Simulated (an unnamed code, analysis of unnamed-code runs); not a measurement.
# V_O (F centre) (+1) in a 135-atom cell of Li2O (Fm-3m), part 2 of 2

Aim: the structure, spin and electronic states of V_O (F centre) in Li2O (Fm-3m) with charge +1. The model is a cell of 135 host atoms with 1 O taken out.

unnamed code; plane-wave PAW DFT, LDA; relaxation and single points of a defect supercell at fixed charge in a uniform background.

So far: Starting point; Geometry, LDA.

### Step 3. Single point on the relaxed structure

Level of this step: plane-wave PAW DFT, LDA; single point of a charged defect supercell on the structure relaxed with LDA (unnamed code).

This run also reports how far each state near the gap is spread, and the spin density at the nuclei.

Input file qp1_M1.point/input.yaml:

```yaml
crystal:
  checkpoint: "../qp1_M1.relax_smeared.run"
  host: checkpoint
total_charge: 1
basis:
  ecutwfc: 420
  xc_grid: 2
hamiltonian:
  xc: lda
kpoints:
  mp_grid: { grid: [1, 1, 1] }
magnetization:
  spin_polarized: true
  initial_magnetization: 1
  spin_locking: { lock_magnetization: hard }
scf:
  occupations: { method: fermi_dirac, width: 0.01 }
  max_iter: 100
output:
  forces: true
  eigenvalues: true
  charged_corrections:
    epsilon: 2.93
    static_epsilon: 6.74
    defect_position: [0.333333, 0.666667, 0.6]
  eigenstates: { localisation: true }
  populations: true
  efg: {}
  band_densities: [{ bands: [v1, v1] }, { bands: [c1, c1] }]
  write_density: true
  write_potential: true
  volumetric_format: npy
  elf: true
checkpoint:
  write: "../qp1_M1.point.run"
  compress: false
  write_wavefunctions: false
  write_every: 100000
```

On the command line:

```bash
$ dft run input.yaml --threads 4 --pin off --max-ram 7536MiB --backend cpu --events-out ev --progress --plain --runs-dir out
```

Numbers of over 12 decimals in the logs are rounded to 6 here.

What it wrote:

```text
[...]
crystal.checkpoint: the structure is that of <dir>, a `relax` run, at its step 5: its result, under lda at a charge of 1 e; 134 atoms read, 0 with a starting moment; no density is read with it (checkpoint.read); crystal.structure_sha256 for this input is
[...]
Crystal: 134 atoms, lattice volume = 1020.998 Å³
Basis set: ecut = 420 eV, 19973 PW (Γ), exchange–correlation on 128×128×216 points (8 copies of the dense FFT grid, shifted against one another)
Bands: 401, of which v1, the nominal top of the filled ones, is band 267 counted from 1 (266 counted from 0)
Symmetry: 1 space group operations
[...]
k-points: 1
[...]
Starting moments: Σ|m| = 1 μB on 134 of 134 sites
[...]
SCF iter   1: F=—  HF=-42733.383815 eV  |F-HF|=—  |Δ(HF+E_count)|=         —  Δρ=2.38e-2 (↑2.21e-2 ↓2.38e-2)  dr2=1.74e1  dr2_m=5.86e-2  M=1.000 μB ∫|m|=1.018 μB  β_m=0.30  ethr=3.10e-3  ⟨swp⟩=5.0  Hψ=3022  notcnv=0  defer=166
[...]
SCF iter  10: F=-42732.188670 eV  HF=-42732.188670 eV  |F-HF|=1.67e-10  |Δ(HF+E_count)|=   6.73e-8  Δρ=4.03e-7 (↑2.98e-7 ↓4.03e-7)  dr2=4.16e-9  dr2_m=4.27e-10  M=1.000 μB ∫|m|=1.013 μB  ethr=1.88e-11  ⟨swp⟩=4.0  Hψ=3285  notcnv=0
SCF 1 converged in 10 iterations: F = -42732.188670 eV  dr2 = 4.16e-9
[...]
SCF converged after 10 iterations
Stability checked in part: among states of this total moment the steps that led to this state did not find it unstable. No probe was made; neither looks for a lower state of another moment (fixed_total_moment; see scf.lower_state_search)
Magnetization: 1.0000 μB (267.0000 up, 266.0000 down)
Absolute magnetization: 1.0137 μB (∫|ρ↑−ρ↓|, with the PAW one-centre terms)
[...]
Per-site moments (μB) at R_I (Å): [(3.059937211400085e-6, 0.801934), (5.076079280633068e-6, 0.799429), (7.120414406848919e-6, 0.792683), [... 131 left out ...]
Free energy (F): -42732.188670 eV
[...]
Internal energy: -42732.188670 eV  (E = F + TS)
E sigma→0 (E₀):  -42732.188670 eV
Fermi energy:    5.471916 (↑ 6.730100, ↓ 4.556957) eV
[...]
--- Forces (eV/Å), atoms counted from 1 ---
  atom   1  Li     0.00221118    -0.00092874     0.00055729
  atom   2  Li    -0.00228749     0.00163640    -0.00011524
  [... 19 atoms left out ...]
  atom  22  Li    -0.00030060    -0.00097639     0.00163842
  [... 2 atoms left out ...]
  atom  25  Li     0.00049445    -0.00129874     0.00048607
  [... 11 atoms left out ...]
  atom  37  Li    -0.00061104    -0.00218156    -0.00126023
  [... 3 atoms left out ...]
  atom  41  Li    -0.00209913     0.00064775    -0.00067376
  [... 25 atoms left out ...]
  atom  67  Li     0.00141239    -0.00333331     0.00034258
  [... 3 atoms left out ...]
  atom  71  Li     0.00033573     0.00104174    -0.00031722
  [... 11 atoms left out ...]
  atom  83  Li     0.00003629     0.00187380    -0.00056094
  atom  84  O     -0.00041558    -0.00012117    -0.00052477
  [... 1 atom left out ...]
  atom  86  Li    -0.00117735     0.00122298    -0.00076392
  [... 41 atoms left out ...]
  atom 128  O      0.00077634     0.00186500    -0.00046539
  [... 6 atoms left out ...]
  max |Σ_I F_I| component: 5.87e-6 eV/Å
--- PAW observables at the nuclei: V_zz in 10²¹ V/m², potentials from the cell's mean, atoms counted from 1 ---
  [... 42 lines on atoms farther from the defect left out ...]
  atom  22  Li V_zz =    +0.338377   η = 0.0034   by run symmetry: allowed
            electrostatic potential = -166.119579 V   contact ρ = 91.623787 e/Å³   contact ρ_s (e/Å³): all electrons +0.074258, valence +0.072091
  [... 4 lines on atoms farther from the defect left out ...]
  atom  25  Li V_zz =    +0.344829   η = 0.0017   by run symmetry: allowed
[...]
atom  37  Li V_zz =    +0.338515   η = 0.0021   by run symmetry: allowed
[...]
atom  41  Li V_zz =    +0.338548   η = 0.0017   by run symmetry: allowed
[...]
atom  67  Li V_zz =    +0.338760   η = 0.0031   by run symmetry: allowed
[...]
atom  71  Li V_zz =    +0.338527   η = 0.0018   by run symmetry: allowed
[...]
atom  83  Li V_zz =    +0.344992   η = 0.0010   by run symmetry: allowed
[...]
atom  84  O  V_zz =    +0.234607   η = 0.2073   by run symmetry: allowed
[...]
atom  86  Li V_zz =    +0.338230   η = 0.0026   by run symmetry: allowed
[...]
atom 128  O  V_zz =    +0.229156   η = 0.2555   by run symmetry: allowed
[...]
--- Charged-cell corrections in eV (Makov–Payne, q = +1.000 e, ε = 2.930 of the electrons, 6.740 with the ions) ---
[...]
E_corr1          = +0.661976  (monopole, q²α_M/2εL)
  F Makov-Payne    = n/a  (the rows are of the electrons' constant alone; dft place-levels tells what screens the charge)
[...]
--- Band table (eV) ---
[...]
--- Löwdin populations: 134 sites ---
  site symbol       q [e]    m [muB]
     0     Li      2.2767     0.0001
     1     Li      2.2766     0.0000
  [... 19 atoms left out ...]
    21     Li      2.3264     0.0776
  [... 2 atoms left out ...]
    24     Li      2.3166     0.0672
  [... 11 atoms left out ...]
    36     Li      2.3260     0.0773
  [... 3 atoms left out ...]
    40     Li      2.3259     0.0772
  [... 25 atoms left out ...]
    66     Li      2.3259     0.0772
  [... 3 atoms left out ...]
    70     Li      2.3260     0.0773
  [... 11 atoms left out ...]
    82     Li      2.3166     0.0671
    83      O      7.2763     0.0143
  [... 1 atom left out ...]
    85     Li      2.3264     0.0777
  [... 41 atoms left out ...]
   127      O      7.2764     0.0144
  [... 6 atoms left out ...]
  spilling = 0.014124 (of n_electrons = 533.000000)
--- Band densities, each state counted as filled ---
  window                                       electrons  max residual (eV)  cut levels
  bands: [v1, v1]                    1.000000 + 1.000000             4.1e-5           0
  bands: [c1, c1]                    1.000000 + 1.000000             3.2e-5           0
```

Wall time 27 s (4 threads of Intel Xeon 6975P-C (Granite Rapids), shared host); peak memory 2.4 GiB.

Reading the cycles: dr2 is the Hartree energy of the density residual (eV), the measure of convergence; HF is the Harris–Foulkes estimate of the energy, which meets the free energy F at convergence.

From eigenstates.tsv, first k-point; energies on the run's zero. The participation number counts the atoms that a state is spread over, of 134; bands count from 0.

| spin | band | energy (eV) | occupation | participation | largest share on | share |
| --- | --- | --- | --- | --- | --- | --- |
| down | 260 | 2.834 | 1.00 | 40.5 | O27 | 0.05 |
| down | 261 | 2.919 | 1.00 | 46.3 | O6 | 0.03 |
| down | 262 | 2.920 | 1.00 | 46.3 | O3 | 0.03 |
| down | 263 | 3.078 | 1.00 | 52.5 | O3 | 0.03 |
| down | 264 | 3.128 | 1.00 | 33.2 | O92 | 0.04 |
| down | 265 | 3.129 | 1.00 | 33.2 | O92 | 0.04 |
| down | 266 | 5.979 | 0.00 | 13.0 | Li22 | 0.10 |
| down | 267 | 8.673 | 0.00 | 92.8 | Li25 | 0.03 |
| down | 268 | 8.777 | 0.00 | 108.0 | Li96 | 0.02 |
| down | 269 | 8.860 | 0.00 | 98.1 | Li86 | 0.02 |
| down | 270 | 8.873 | 0.00 | 108.3 | Li25 | 0.02 |
| up | 261 | 2.917 | 1.00 | 46.1 | O6 | 0.03 |
| up | 262 | 2.919 | 1.00 | 46.0 | O3 | 0.03 |
| up | 263 | 3.075 | 1.00 | 52.2 | O3 | 0.03 |
| up | 264 | 3.127 | 1.00 | 33.0 | O92 | 0.04 |
| up | 265 | 3.128 | 1.00 | 32.9 | O92 | 0.04 |
| up | 266 | 4.965 | 1.00 | 13.2 | Li22 | 0.10 |
| up | 267 | 8.495 | 0.00 | 47.5 | Li25 | 0.07 |
| up | 268 | 8.738 | 0.00 | 93.7 | Li41 | 0.03 |
| up | 269 | 8.746 | 0.00 | 57.3 | Li22 | 0.05 |
| up | 270 | 8.851 | 0.00 | 110.5 | Li29 | 0.02 |
| up | 271 | 8.857 | 0.00 | 108.5 | Li83 | 0.02 |

Under LDA at the zone centre alone, the highest filled state is spin up, spread over 13 of 134 atoms, and the lowest empty one, 1.01 eV above it, is spin down, spread over 13 of 134 atoms.

Löwdin populations of the atoms near the centre, and their excess over far atoms of the same element, which can also hold differences between inequivalent host sites (the log counts sites from 0):

| atom | distance from the centre (Å) | electrons | excess |
| --- | --- | --- | --- |
| Li22 | 2.12 | 2.326 | 0.049 |
| Li71 | 2.13 | 2.326 | 0.049 |
| Li67 | 2.13 | 2.326 | 0.049 |
| Li41 | 2.13 | 2.326 | 0.049 |
| Li37 | 2.13 | 2.326 | 0.049 |
| Li83 | 2.13 | 2.317 | 0.040 |
| Li86 | 2.13 | 2.326 | 0.050 |
| Li25 | 2.13 | 2.317 | 0.040 |

The atoms' spheres hold 0.19 of the 1 μB, none over 0.02 μB.

Contact couplings A = (2/3) μ0 ge μB gN μN ρs / (2S h), for each element's most abundant magnetic isotope:

| atom | isotope | distance from the centre (Å) | contact spin density (e/Å³) | A (MHz) |
| --- | --- | --- | --- | --- |
| Li86 | 7Li | 2.13 | 0.0743 | 19.1 |
| Li22 | 7Li | 2.12 | 0.0743 | 19.1 |
| Li37 | 7Li | 2.13 | 0.0742 | 19.1 |
| Li71 | 7Li | 2.13 | 0.0742 | 19.1 |
| Li41 | 7Li | 2.13 | 0.0741 | 19.1 |
| Li67 | 7Li | 2.13 | 0.0739 | 19.0 |
| Li25 | 7Li | 2.13 | 0.0610 | 15.7 |
| Li83 | 7Li | 2.13 | 0.0609 | 15.7 |
| O131 | 17O | 3.18 | 0.0507 | -4.6 |
| O42 | 17O | 3.18 | 0.0506 | -4.5 |

Spin density in the ac plane at fractional y = 0.667, through the centre, with atoms of O within 0.45 Å of it.

Ten even steps from '_' (0.000 e/Å³) to '@' (0.070 e/Å³), each cell a mean:
```
______________________________________________________
______________________________________________________
______________________________________________________
______________________________________________________
....____________..::________________________________..
....______________..__________________________________
________....::....____________________________________
______..::==++++++==::..______________________________
______..--++##%%%%%%**++::..__________________________
....____..==**%%@@@@@@##++--..____..__________________
__________..--++##%%%%##**==::________________________
______________..--==++++==--::________________________
____________________........__________________________
________________....____________..::__________________
________________..::________________....______________
______________________________________________________
______________________________________________________
______________________________________________________
______________________________________________________
______________________________________________________
______________________________________________________
______________________________________________________
______________________________________________________
______________________________________________________
```
Columns run along a (9.5 Å), rows up along c (15.9 Å). Atoms in or near the plane, at fractional coordinates: O at (0.00, 0.00), O at (0.00, 0.20), O at (0.00, 0.40), O at (0.00, 0.60), O at (0.00, 0.80), O at (0.33, 0.00), O at (0.33, 0.20), O at (0.33, 0.40), O at (0.33, 0.80), O at (0.67, 0.00), O at (0.67, 0.20), O at (0.67, 0.40), O at (0.67, 0.60), O at (0.67, 0.80).

ELF in the ac plane at fractional y = 0.667, through the centre, with atoms of O within 0.45 Å of it. It is the smooth field of the valence electrons, not physical close to the nuclei.

Ten even steps from '0' (0.03) to '9' (0.98), each cell a mean:
```
678500267678500267678500267
555400002555400002555400002
100001222100001222100001122
741003787741003787741002787
477302685477302685477302686
778500147778610147778600157
344410002444300001344300001
200002334200001333200001343
762003799962003787762003787
477512699998512676477401576
787510037998610036787500036
233200001333210000233200000
310002455410003554310002455
773003787773002787774002787
477501476477501476477501476
777500015777510025777500015
111100000111100000111100000
510002566510002566520002566
675102786675102786675102786
578500377578500377578500377
677500014677500014677500014
000000111000000111000000111
630002677630002677630002677
576202786576202786576202786
```
Columns run along a (9.5 Å), rows up along c (15.9 Å). Atoms in or near the plane, at fractional coordinates: O at (0.00, 0.00), O at (0.00, 0.20), O at (0.00, 0.40), O at (0.00, 0.60), O at (0.00, 0.80), O at (0.33, 0.00), O at (0.33, 0.20), O at (0.33, 0.40), O at (0.33, 0.80), O at (0.67, 0.00), O at (0.67, 0.20), O at (0.67, 0.40), O at (0.67, 0.60), O at (0.67, 0.80).

Electrostatic potential energy in the ac plane at fractional y = 0.667, through the centre, with atoms of O within 0.45 Å of it. With pseudopotentials it is smooth inside the atoms' cores, unlike the true potential.

Values in eV, 13 rows by 16 columns, each cell a mean:
```
-13  -1   5   1   2 -11  -7   6   2   2  -7 -13   5   4   1  -2
  5   2   3   5   3   4   3   0   5   4   3   5   0   4   5   2
-29  -1   4   5 -12 -32 -11   5   5  -1 -30 -22   4   5   4 -23
  1   3   5   2   4   3   2   5   2   2   4   1   5   4   1   4
 -6   3   4   6   7   7   5   2   5   0 -12  -1   1   4   5 -12
-22  -2   5   4   6   7   7   6   4   2 -15 -20   5   4   3  -9
  5   3   3   3   4   6   4   3   5   3   5   5   2   4   3   5
-22   1   4   6 -14 -27  -6   4   5  -3 -28 -15   4   4   4 -24
 -5   2   5   0   3  -3  -2   6   2   2   0  -5   5   4   0   3
  1   2   2   6  -1  -2   3   0   5   2  -4   3   0   4   5  -4
-28  -2   5   4  -7 -28 -13   6   4   1 -24 -24   5   4   4 -16
  5   3   4   2   3   6   4   4   3   2   5   5   3   4   1   5
-13   2   3   6 -11 -18  -1   2   5  -2 -20  -7   3   4   5 -19
```
Columns run along a (9.5 Å; values clipped at the 3rd and 97th percentile), rows up along c (15.9 Å). Atoms in or near the plane, at fractional coordinates: O at (0.00, 0.00), O at (0.00, 0.20), O at (0.00, 0.40), O at (0.00, 0.60), O at (0.00, 0.80), O at (0.33, 0.00), O at (0.33, 0.20), O at (0.33, 0.40), O at (0.33, 0.80), O at (0.67, 0.00), O at (0.67, 0.20), O at (0.67, 0.40), O at (0.67, 0.60), O at (0.67, 0.80).

From the caveats of place-levels on the LDA run of this state at the zone centre alone, each cut to its opening words:

- charge +1 (1 μB): its only k-point is the zone centre, where a defect's energies can be off by tenths of an eV or more

### Step 4. Outcome

| Property | Result |
| --- | --- |
| charge | +1 |
| total moment | 1.00 μB, locked in the input |
| energy gained in the first finished relaxation of this state as set up | 2.48 eV, from the randomly displaced start |
| largest displacement from the ideal sites | 0.18 Å |
| atoms nearest to the centre | Li 2.12, Li 2.13, Li 2.13, Li 2.13, Li 2.13, Li 2.13, Li 2.13, Li 2.13 Å |
| correction by place-levels, image charge and alignment (LDA) | 0.20 eV |
| highest filled state at the first k-point | spin up, spread over 13 of 134 atoms |
| lowest empty state at the first k-point | 1.01 eV above it, spin down, spread over 13 of 134 atoms |
| largest contact hyperfine coupling | 19.1 MHz (7Li, Li86) |

At charge +1 the cell relaxes by 2.48 eV from its start (a figure that depends in part on that start) in its first finished relaxation; after the last one (LDA) atoms stand up to 0.18 Å from the ideal sites; at the first k-point the highest filled state is spread over 13 of 134 atoms and the lowest empty one lies 1.01 eV above it. place-levels (LDA) holds charge +1 at 1 μB, and puts (+1/0) at 2.51 eV above the valence top, with a gap of 4.96 eV. The energy fell by 2.480 eV from the randomly displaced start; against the sites as typed, Li83 ends farthest off, by 0.18 Å, once the mean shift is taken out. Against a neutral run at the same places, place-levels reads the difference in charge as narrow (0.86 Å where it is widest against the cell, wide from 1.35 Å); the carrier so read can be that of either run. What this leaves open: sampling at the zone centre alone can move energies of charged and open-shell states by tenths of an eV or more in cells of this size; LDA makes the gap too small and tends to spread out bound carriers.

[Logs are printed without paths, hosts, clocks, repeated set-up lines and the standing remarks that a program may print on its own settings, such as how far it seeks lower states.]

[Hosts, paths, dates, database ids (printed as entryN), source tags and the programs' standing remarks are cut or masked in the printed files.]

[A defect's name tells the site on which it was built; relaxed atoms can leave that site.]

[For some hosts the program warned that the k-mesh of the response run may be too coarse for force constants and the static dielectric constant; such warnings are not shown here.]
